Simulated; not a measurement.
# Ga_Al in AlN (F-43m), charge 0

One charge state (0) of a substitutional impurity in AlN (F-43m), run in a cell of 54 host atoms with 1 Al taken out and 1 Ga put in.

Calculated with an electronic-structure code; plane-wave PAW DFT, r2SCAN; relaxation and single points of a defect supercell.

**1. The starting structure**

The cell holds 54 atoms: 26 Al, 27 N and 1 Ga. Its edges and angles: a = 9.269 Å, b = 9.269 Å, c = 9.269 Å, α = 60.0°, β = 60.0°, γ = 60.0°. It derives from AlN (space group F-43m). Nearest the centre at fractional (0.333, 0.667, 0.667): Ga35 at 0.00 Å, N34 at 1.89 Å, N30 at 1.89 Å, N18 at 1.89 Å, N36 at 1.89 Å, Al23 at 3.09 Å, Al31 at 3.09 Å, Al5 at 3.09 Å.

Structure file:

```xyz
54
Lattice="0.0000 6.5542 6.5542 6.5542 0.0000 6.5542 6.5542 6.5542 0.0000" Properties=species:S:1:pos:R:3 pbc="T T T"
Al    0.0000    0.0000    0.0000
N     1.0924    1.0924    1.0924
Al    2.1847    2.1847    0.0000
N     3.2771    3.2771    1.0924
Al    4.3695    4.3695    0.0000
N     5.4618    5.4618    1.0924
Al    2.1847    0.0000    2.1847
N     3.2771    1.0924    3.2771
Al    4.3695    2.1847    2.1847
N     5.4618    3.2771    3.2771
Al    6.5542    4.3695    2.1847
N     7.6466    5.4618    3.2771
Al    4.3695    0.0000    4.3695
N     5.4618    1.0924    5.4618
Al    6.5542    2.1847    4.3695
N     7.6466    3.2771    5.4618
Al    8.7389    4.3695    4.3695
N     9.8313    5.4618    5.4618
Al    0.0000    2.1847    2.1847
N     1.0924    3.2771    3.2771
Al    2.1847    4.3695    2.1847
N     3.2771    5.4618    3.2771
Al    4.3695    6.5542    2.1847
N     5.4618    7.6466    3.2771
Al    2.1847    2.1847    4.3695
N     3.2771    3.2771    5.4618
Al    4.3695    4.3695    4.3695
N     5.4618    5.4618    5.4618
Al    6.5542    6.5542    4.3695
N     7.6466    7.6466    5.4618
Al    4.3695    2.1847    6.5542
N     5.4618    3.2771    7.6466
Al    6.5542    4.3695    6.5542
N     7.6466    5.4618    7.6466
Ga    8.7389    6.5542    6.5542
N     9.8313    7.6466    7.6466
Al    0.0000    4.3695    4.3695
N     1.0924    5.4618    5.4618
Al    2.1847    6.5542    4.3695
N     3.2771    7.6466    5.4618
Al    4.3695    8.7389    4.3695
N     5.4618    9.8313    5.4618
Al    2.1847    4.3695    6.5542
N     3.2771    5.4618    7.6466
Al    4.3695    6.5542    6.5542
N     5.4618    7.6466    7.6466
Al    6.5542    8.7389    6.5542
N     7.6466    9.8313    7.6466
Al    4.3695    4.3695    8.7389
N     5.4618    5.4618    9.8313
Al    6.5542    6.5542    8.7389
N     7.6466    7.6466    9.8313
Al    8.7389    8.7389    8.7389
N     9.8313    9.8313    9.8313
```

Known beforehand: the electronic dielectric constant, 4.64, and the static one, 8.51, computed on the host (DFPT, PBEsol, on the r2SCAN cell), and a cell off the functional's own equilibrium shifts the ionic part.

The cell's shortest repeat is 9.3 Å.

**2. Geometry, r2SCAN**

Random displacements of about 0.05 Å break the site symmetry at the start, so that the relaxation can reach a distorted minimum if there is one. Forces are taken at one point at (¼, ¼, ¼).

Input file q0.relax/input.yaml:

```yaml
crystal:
  lattice:
    - [0.0, 6.55418986, 6.55418986]
    - [6.55418986, 0.0, 6.55418986]
    - [6.55418986, 6.55418986, 0.0]
  atoms:
    - { symbol: Al, position: [0.0, 0.0, 0.0] }
    - { symbol: "N", position: [0.08333333, 0.08333333, 0.08333333] }
    - { symbol: Al, position: [0.0, 0.0, 0.33333333] }
    - { symbol: "N", position: [0.08333333, 0.08333333, 0.41666667] }
    - { symbol: Al, position: [0.0, 0.0, 0.66666667] }
    - { symbol: "N", position: [0.08333333, 0.08333333, 0.75] }
    - { symbol: Al, position: [0.0, 0.33333333, 0.0] }
    - { symbol: "N", position: [0.08333333, 0.41666667, 0.08333333] }
    - { symbol: Al, position: [0.0, 0.33333333, 0.33333333] }
    - { symbol: "N", position: [0.08333333, 0.41666667, 0.41666667] }
    - { symbol: Al, position: [0.0, 0.33333333, 0.66666667] }
    - { symbol: "N", position: [0.08333333, 0.41666667, 0.75] }
    - { symbol: Al, position: [0.0, 0.66666667, 0.0] }
    - { symbol: "N", position: [0.08333333, 0.75, 0.08333333] }
    - { symbol: Al, position: [0.0, 0.66666667, 0.33333333] }
    - { symbol: "N", position: [0.08333333, 0.75, 0.41666667] }
    - { symbol: Al, position: [0.0, 0.66666667, 0.66666667] }
    - { symbol: "N", position: [0.08333333, 0.75, 0.75] }
    - { symbol: Al, position: [0.33333333, 0.0, 0.0] }
    - { symbol: "N", position: [0.41666667, 0.08333333, 0.08333333] }
    - { symbol: Al, position: [0.33333333, 0.0, 0.33333333] }
    - { symbol: "N", position: [0.41666667, 0.08333333, 0.41666667] }
    - { symbol: Al, position: [0.33333333, 0.0, 0.66666667] }
    - { symbol: "N", position: [0.41666667, 0.08333333, 0.75] }
    - { symbol: Al, position: [0.33333333, 0.33333333, 0.0] }
    - { symbol: "N", position: [0.41666667, 0.41666667, 0.08333333] }
    - { symbol: Al, position: [0.33333333, 0.33333333, 0.33333333] }
    - { symbol: "N", position: [0.41666667, 0.41666667, 0.41666667] }
    - { symbol: Al, position: [0.33333333, 0.33333333, 0.66666667] }
    - { symbol: "N", position: [0.41666667, 0.41666667, 0.75] }
    - { symbol: Al, position: [0.33333333, 0.66666667, 0.0] }
    - { symbol: "N", position: [0.41666667, 0.75, 0.08333333] }
    - { symbol: Al, position: [0.33333333, 0.66666667, 0.33333333] }
    - { symbol: "N", position: [0.41666667, 0.75, 0.41666667] }
    - { symbol: Ga, position: [0.33333333, 0.66666667, 0.66666667] }
    - { symbol: "N", position: [0.41666667, 0.75, 0.75] }
    - { symbol: Al, position: [0.66666667, 0.0, 0.0] }
    - { symbol: "N", position: [0.75, 0.08333333, 0.08333333] }
    - { symbol: Al, position: [0.66666667, 0.0, 0.33333333] }
    - { symbol: "N", position: [0.75, 0.08333333, 0.41666667] }
    - { symbol: Al, position: [0.66666667, 0.0, 0.66666667] }
    - { symbol: "N", position: [0.75, 0.08333333, 0.75] }
    - { symbol: Al, position: [0.66666667, 0.33333333, 0.0] }
    - { symbol: "N", position: [0.75, 0.41666667, 0.08333333] }
    - { symbol: Al, position: [0.66666667, 0.33333333, 0.33333333] }
    - { symbol: "N", position: [0.75, 0.41666667, 0.41666667] }
    - { symbol: Al, position: [0.66666667, 0.33333333, 0.66666667] }
    - { symbol: "N", position: [0.75, 0.41666667, 0.75] }
    - { symbol: Al, position: [0.66666667, 0.66666667, 0.0] }
    - { symbol: "N", position: [0.75, 0.75, 0.08333333] }
    - { symbol: Al, position: [0.66666667, 0.66666667, 0.33333333] }
    - { symbol: "N", position: [0.75, 0.75, 0.41666667] }
    - { symbol: Al, position: [0.66666667, 0.66666667, 0.66666667] }
    - { symbol: "N", position: [0.75, 0.75, 0.75] }
  host:
    repeats: [3, 3, 3]
    atoms:
      - { symbol: Al, position: [0.0, 0.0, 0.0] }
      - { symbol: "N", position: [0.25, 0.25, 0.25] }
basis:
  ecutwfc: 500
  xc_grid: 2
hamiltonian:
  xc: r2scan
  pseudopotentials: { kind: paw, paw: { folder: soft_1 } }
kpoints:
  mp_grid: { grid: [1, 1, 1], shift: [0.25, 0.25, 0.25] }
scf:
  occupations: { method: fixed }
  max_iter: 60
output:
  forces: true
  charged_corrections:
    epsilon: 4.64
    static_epsilon: 8.51
    defect_position: [0.333333, 0.666667, 0.666667]
relax:
  f_tol: 0.02
  max_steps: 80
  random_displacement: { amplitude: 0.05, seed: 1940 }
checkpoint:
  write: "../q0.relax.run"
  compress: false
  write_wavefunctions: true
  write_every: 100000
```

Run with:

```
$ dft run input.yaml --threads 4 --pin off --max-ram 7536MiB --backend cpu --events-out ev --progress --plain --runs-dir out
```

Numbers of over 12 decimals in the logs are rounded to 6 here.

The log of the run:

```text
[... repeated set-up lines and file paths are left out, and long positions are rounded to six places ...]
Engine: dft, aarch64-unknown-linux-gnu
Pseudopotentials: kind: paw
Pseudopotential: Al, paw, valence charge 3, recommended cutoff 500 eV (meta_gga), soft_1/Al.paw
Pseudopotential: N, paw, valence charge 5, recommended cutoff 500 eV (meta_gga), soft_1/N.paw
Pseudopotential: Ga, paw, valence charge 13, recommended cutoff 500 eV (meta_gga), soft_1/Ga.paw
Functional definition: r2SCAN
  parameter k0 = 0.174
  parameter k1 = 0.065
  parameter a1 = 4.9479
  exchange = r2scan_x(k0 = k0, k1 = k1, a1 = a1)
  correlation = r2scan_c
Crystal: 54 atoms, lattice volume = 563.102 Å³
Basis set: ecut = 500 eV, 14331 PW (Γ), exchange–correlation on 144×144×144 points (8 copies of the dense FFT grid, shifted against one another)
Bands: 167, of which v1, the nominal top of the filled ones, is band 113 counted from 1 (112 counted from 0)
Symmetry: 1 space group operations
k-points: 1
Non-local potential: Al, projectors of the file, l = 0: 2, l = 1: 2, l = 2: 1
Non-local potential: N, projectors of the file, l = 0: 2, l = 1: 2, l = 2: 1
Non-local potential: Ga, projectors of the file, l = 0: 2, l = 1: 2, l = 2: 3, l = 3: 1
PAW form: soft (Blöchl's): semilocal exchange-correlation on the pseudo side does not see the compensation charge
PAW frozen core: Al, regenerated for the run's functional (the file was generated under x = pbe(κ = 0.804, μ = 0.219515), c = pbe(β = 0.066725))
PAW frozen core: N, regenerated for the run's functional (the file was generated under x = pbe(κ = 0.804, μ = 0.219515), c = pbe(β = 0.066725))
PAW frozen core: Ga, regenerated for the run's functional (the file was generated under x = pbe(κ = 0.804, μ = 0.219515), c = pbe(β = 0.066725))
PAW one-centre angular grid: Al, 302 points (default); XC on 160 Gauss nodes
PAW one-centre angular grid: N, 302 points (default); XC on 160 Gauss nodes
PAW one-centre angular grid: Ga, 590 points (default); XC on 160 Gauss nodes
Initial density: superposition of atomic densities (chi_scale 0.1, normalization cell, long waves kept (reshape's long-wave potential 0.19 eV rms))
Initial wavefunctions: pseudopotential atomic-orbital guess
Functional: x = r2scan, c = r2scan; τ floored in thin density (d = 2e-4 eV/Å³)
SCF iter   1: F=—  HF=-28340.553414 eV  |F-HF|=—  |Δ(HF+E_count)|=         —  Δρ=1.37e-1  dr2=1.29e2  dr2_τ=1.48e1  ethr=3.10e-3  ⟨swp⟩=5.0  Hψ=535  notcnv=0  defer=50
preconditioner: auto → Resta (q_TF=auto, 2.343 Å⁻¹)  ε∞=3.2  [insulator: Δε(μ)=5.787 eV  Ē_g=15.726 eV  n_scr=112 (ndim 8)  ℏωp=23.5 eV  f_vac=0.000  ε∞_Penn≈3.2]
SCF iter   2: F=—  HF=-28308.858208 eV  |F-HF|=—  |Δ(HF+E_count)|=    3.17e1  Δρ=4.85e-2  dr2=9.23e0  dr2_τ=2.73e0  ethr=3.10e-3  ⟨swp⟩=4.0  Hψ=365  notcnv=0  defer=50
SCF iter   3: F=—  HF=-28311.252749 eV  |F-HF|=—  |Δ(HF+E_count)|=    2.39e0  Δρ=2.42e-2  dr2=2.15e0  dr2_τ=1.17e-1  ethr=3.10e-3  ⟨swp⟩=3.0  Hψ=214  notcnv=0  defer=50
SCF iter   4: F=—  HF=-28311.504272 eV  |F-HF|=—  |Δ(HF+E_count)|=   2.52e-1  Δρ=2.84e-3  dr2=2.86e-2  dr2_τ=3.14e-3  ethr=9.51e-4  ⟨swp⟩=2.0  Hψ=207  notcnv=0  defer=50
SCF iter   5: F=—  HF=-28311.507155 eV  |F-HF|=—  |Δ(HF+E_count)|=   2.88e-3  Δρ=1.10e-3  dr2=6.49e-3  dr2_τ=9.76e-4  ethr=1.27e-5  ⟨swp⟩=2.0  Hψ=288  notcnv=0  defer=52
SCF iter   6: F=—  HF=-28311.504825 eV  |F-HF|=—  |Δ(HF+E_count)|=   2.33e-3  Δρ=2.74e-4  dr2=4.66e-4  dr2_τ=2.42e-5  ethr=2.87e-6  ⟨swp⟩=2.0  Hψ=232  notcnv=0  defer=52
SCF iter   7: F=—  HF=-28311.504810 eV  |F-HF|=—  |Δ(HF+E_count)|=   1.51e-5  Δρ=9.27e-5  dr2=3.37e-5  dr2_τ=2.79e-6  ethr=2.06e-7  ⟨swp⟩=2.0  Hψ=231  notcnv=0  defer=52
SCF iter   8: F=-28311.504810 eV  HF=-28311.504812 eV  |F-HF|=1.47e-6  |Δ(HF+E_count)|=   2.20e-6  Δρ=2.95e-5  dr2=4.25e-6  dr2_τ=4.20e-7  ethr=4.42e-9  ⟨swp⟩=4.0  Hψ=483  notcnv=0
SCF 1 converged in 8 iterations: F = -28311.504810 eV  dr2 = 4.25e-6
  greatest PAW one-centre occupation: 0.994 electrons in one spin orbital (limit 2), on the Ga atom at site 34 (counted from 0), in its partial waves of l = 2
relax step   1: F+E_penalty+E_count = -28311.50481038 eV  Δ(F+E_penalty+E_count) = +0.000e0 eV  max|allowed force component| = 2.514e0 eV/Å  Δτ_max = 0.0000 Å  (8 SCF iters, dr2 threshold 1.00e-5 eV, accepted)
[... the SCF cycles and remarks between the steps are left out from here to the last step ...]
relax step   2: F+E_penalty+E_count = -28312.79959414 eV  Δ(F+E_penalty+E_count) = -1.295e0 eV  max|allowed force component| = 1.205e0 eV/Å  Δτ_max = 0.0589 Å  (6 SCF iters, dr2 threshold 1.00e-4 eV, accepted)
relax step   3: F+E_penalty+E_count = -28313.30986948 eV  Δ(F+E_penalty+E_count) = -5.103e-1 eV  max|allowed force component| = 6.047e-2 eV/Å  Δτ_max = 0.0452 Å  (5 SCF iters, dr2 threshold 9.07e-5 eV, accepted)
relax step   4: F+E_penalty+E_count = -28313.30925882 eV  Δ(F+E_penalty+E_count) = +6.107e-4 eV  max|allowed force component| = 5.198e-2 eV/Å  Δτ_max = 0.0122 Å  (6 SCF iters, rejected (line search))
SCF iter   1: F=—  HF=-28313.311284 eV  |F-HF|=—  |Δ(HF+E_count)|=         —  Δρ=6.93e-4  dr2=1.55e-3  dr2_τ=3.64e-3  ethr=6.29e-6  ⟨swp⟩=5.0  Hψ=336  notcnv=0  defer=52
SCF iter   2: F=—  HF=-28313.311131 eV  |F-HF|=—  |Δ(HF+E_count)|=   1.53e-4  Δρ=3.43e-4  dr2=3.94e-4  dr2_τ=9.50e-6  ethr=6.84e-7  ⟨swp⟩=2.0  Hψ=285  notcnv=0  defer=51
SCF iter   3: F=—  HF=-28313.311065 eV  |F-HF|=—  |Δ(HF+E_count)|=   6.67e-5  Δρ=8.17e-5  dr2=3.17e-5  dr2_τ=6.90e-6  ethr=1.74e-7  ⟨swp⟩=2.0  Hψ=227  notcnv=0  defer=50
SCF iter   4: F=—  HF=-28313.310853 eV  |F-HF|=—  |Δ(HF+E_count)|=   2.12e-4  Δρ=2.66e-5  dr2=2.86e-6  dr2_τ=3.25e-7  ethr=1.40e-8  ⟨swp⟩=2.0  Hψ=229  notcnv=0  defer=50
SCF iter   5: F=—  HF=-28313.310854 eV  |F-HF|=—  |Δ(HF+E_count)|=   9.02e-7  Δρ=7.66e-6  dr2=3.31e-7  dr2_τ=2.42e-8  ethr=1.27e-9  ⟨swp⟩=2.0  Hψ=226  notcnv=0  defer=50
SCF iter   6: F=-28313.310854 eV  HF=-28313.310854 eV  |F-HF|=2.73e-8  |Δ(HF+E_count)|=   3.33e-8  Δρ=2.53e-6  dr2=3.33e-8  dr2_τ=2.98e-9  ethr=4.42e-11  ⟨swp⟩=4.0  Hψ=483  notcnv=0
SCF 5 converged in 6 iterations: F = -28313.310854 eV  dr2 = 3.33e-8
relax step   5: F+E_penalty+E_count = -28313.31085379 eV  Δ(F+E_penalty+E_count) = -9.843e-4 eV  max|allowed force component| = 1.615e-2 eV/Å  Δτ_max = 0.0049 Å  (6 SCF iters, accepted)
NSCF: frozen V_eff on 1 k-points
the band table was solved once a step of the walk had ended and its energy, with any forces and stress, was formed, with the checks that follow a solve (975 applications of the Hamiltonian). They found nothing against the state; [...]
iter 1 solved again at ethr=1.48e-11 eV; its pass at ethr=3.10e-3 eV (dr2=3.34e-8 eV) is discarded
SCF iter   1: F=—  HF=-28313.310854 eV  |F-HF|=—  |Δ(HF+E_count)|=         —  Δρ=2.53e-6  dr2=3.32e-8  dr2_τ=2.98e-9  ethr=1.48e-11  ⟨swp⟩=1.0  Hψ=467  notcnv=0
SCF iter   2: F=-28313.310854 eV  HF=-28313.310854 eV  |F-HF|=1.51e-9  |Δ(HF+E_count)|=   8.06e-9  Δρ=9.97e-7  dr2=5.80e-9  dr2_τ=4.83e-10  ethr=1.47e-11  ⟨swp⟩=3.0  Hψ=396  notcnv=0
SCF 6 converged in 2 iterations: F = -28313.310854 eV  dr2 = 5.80e-9
NSCF: frozen V_eff on 1 k-points
the band table was solved once a step of the walk had ended and its energy, with any forces and stress, was formed, with the checks that follow a solve (654 applications of the Hamiltonian). They found nothing against the state; [...]
SCF converged after 2 iterations
Free energy (F): -28313.310854 eV
Harris-Foulkes:  -28313.310854 eV  (|F-HF|=1.51e-9)
Internal energy: -28313.310854 eV  (E = F + TS)
E sigma→0 (E₀):  -28313.310854 eV
Fermi energy:    6.855158 eV
--- Per-component energies (eV) ---
  E_band       = 280.731777
  E_kinetic    = 4353.696617
  E_local      = -7712.940267  (includes V_loc(G=0)·N_el)
  E_nonlocal   = 1079.359345
  E_hartree    = 3344.814721
  E_xc         = -2620.591024
  E_vxc        = -3205.867084  (∫ρ·V_xc dr)
  E_paw        = -17872.628453  (= ΣΔE_a)
  E_vpaw       = -1094.080544  (= ΣTr[D̂ρ^β])
  E_aug_tail   = -0.000198  (compensation charges beyond the density's cutoff)
  E_vtau       = 170.935442  (kinetic-family band-sum trace: ∫τ·v_τ [+ j·A + Jᵃ·Aᵃ] dr)
  E_ewald      = -8882.007470
  E_core_change = -3.014126  (= ΣΔE_core)
  E_smearing   = -0.000000  (= −TS)
  E_closure    = -0.000000  (closes the sum)
  Σ components = -28313.310854   (vs F -28313.310854, Δ=0.00e0)
--- Forces (eV/Å), atoms counted from 1 ---
  atom   1  Al     0.00097278     0.00387693    -0.00054790
  atom   2  N      0.00261473    -0.00348228    -0.00357421
  [... 2 atoms left out ...]
  atom   5  Al    -0.00608952     0.00122225    -0.00723870
  [... 7 atoms left out ...]
  atom  13  Al    -0.00225121    -0.00757520     0.00257342
  [... 4 atoms left out ...]
  atom  18  N     -0.00190362     0.00134212     0.00071886
  [... 4 atoms left out ...]
  atom  23  Al    -0.01102551     0.00630360    -0.00966995
  [... 6 atoms left out ...]
  atom  30  N      0.00049579    -0.00155105     0.00230014
  atom  31  Al     0.00046299     0.00515556     0.01217072
  [... 2 atoms left out ...]
  atom  34  N      0.00057090    -0.00295656     0.00255814
  atom  35  Ga    -0.00327908    -0.01306728    -0.01157846
  atom  36  N      0.00350838     0.00024433     0.00999307
  [... 16 atoms left out ...]
  atom  53  Al     0.01170777    -0.00393429    -0.00513076
  [... 1 atom left out ...]
  max |Σ_I F_I| component: 6.37e-3 eV/Å
--- Band table (eV) ---
  k-point 0: bands = ["-8.8222", "-8.0966", "-7.7414", "-7.7407", [... 159 left out ...] "17.9522", "17.9553", "18.7366", "18.9057"]
--- Relaxed structure (5 steps of the walk, 4 accepted, 0 SCFs on fresh bases) ---
  F+E_penalty+E_count = -28313.31085379 eV   max|allowed force component| = 1.615e-2 eV/Å
  atoms:
    - { symbol: Al, position: [-0.000534, -0.000137, 9.31181580452447e-5] }
    - { symbol: N, position: [0.082994, 0.083424, 0.083708] }
    [... 2 atoms left out ...]
    - { symbol: Al, position: [-0.001315, 0.000722, 0.666762] }
    [... 7 atoms left out ...]
    - { symbol: Al, position: [-0.001324, 0.666451, 0.001023] }
    [... 4 atoms left out ...]
    - { symbol: N, position: [0.076642, 0.752089, 0.752391] }
    [... 4 atoms left out ...]
    - { symbol: Al, position: [0.332694, 0.001067, 0.666806] }
    [... 6 atoms left out ...]
    - { symbol: N, position: [0.418320, 0.410375, 0.752420] }
    - { symbol: Al, position: [0.332670, 0.666513, 0.001286] }
    [... 2 atoms left out ...]
    - { symbol: N, position: [0.418278, 0.752104, 0.410730] }
    - { symbol: Ga, position: [0.333118, 0.666795, 0.667128] }
    - { symbol: N, position: [0.418690, 0.752503, 0.752813] }
    [... 16 atoms left out ...]
    - { symbol: Al, position: [0.667226, 0.666515, 0.666786] }
    [... 1 atom left out ...]
```

Elapsed: 37 s, on 4 threads of Arm Neoverse V2, shared host; peak memory 1.2 GiB.

The steps of the relaxation:

| step | energy less that of the first step (eV) | largest force component (eV/Å) |
| --- | --- | --- |
| 1 | 0.0000 | 2.5137 |
| 2 | -1.2948 | 1.2049 |
| 3 | -1.8051 | 0.0605 |
| 4 | -1.8044 | 0.0520 |
| 5 | -1.8060 | 0.0161 |

Relaxation step 4 was tried and not accepted.

The atoms that moved most (Å, from the sites as typed, ahead of the random displacement, the mean shift of all atoms taken out):

| atom | dx | dy | dz | length |
| --- | --- | --- | --- | --- |
| N36 | 0.033 | 0.033 | 0.033 | 0.057 |
| N30 | -0.027 | 0.028 | -0.027 | 0.048 |
| N34 | -0.027 | -0.027 | 0.027 | 0.047 |
| N18 | 0.027 | -0.027 | -0.027 | 0.047 |
| Al33 | -0.006 | -0.007 | -0.004 | 0.010 |
| Al29 | -0.007 | -0.003 | -0.007 | 0.010 |
| Al17 | -0.004 | -0.006 | -0.006 | 0.010 |
| Al23 | 0.006 | -0.002 | 0.006 | 0.008 |

The largest force component ends at 0.0161 eV/Å, within the tolerance of 0.02 eV/Å. The energy fell by 1.81 eV, counted from the randomly displaced start.

Neighbours of Ga35 at the end:

| atom | distance (Å) |
| --- | --- |
| N34 | 1.940 |
| N30 | 1.941 |
| N18 | 1.941 |
| N36 | 1.945 |
| Al31 | 3.094 |
| Al53 | 3.094 |
| Al23 | 3.095 |
| Al51 | 3.097 |
| Al47 | 3.097 |
| Al25 | 3.097 |
| Al13 | 3.097 |
| Al5 | 3.098 |
| Al21 | 3.098 |
| Al29 | 3.102 |
| Al33 | 3.102 |
| Al17 | 3.102 |

(Part 1 of 2 ends here.)

[Logs are printed without paths, hosts, clocks, repeated set-up lines and the standing remarks that a program may print on its own settings, such as how far it seeks lower states.]

[Hosts, paths, dates, database ids (printed as entryN), source tags and the programs' standing remarks are cut or masked in the printed files.]

[A defect's name tells the site on which it was built; relaxed atoms can leave that site.]

[For some hosts the program warned that the k-mesh of the response run may be too coarse for force constants and the static dielectric constant; such warnings are not shown here.]
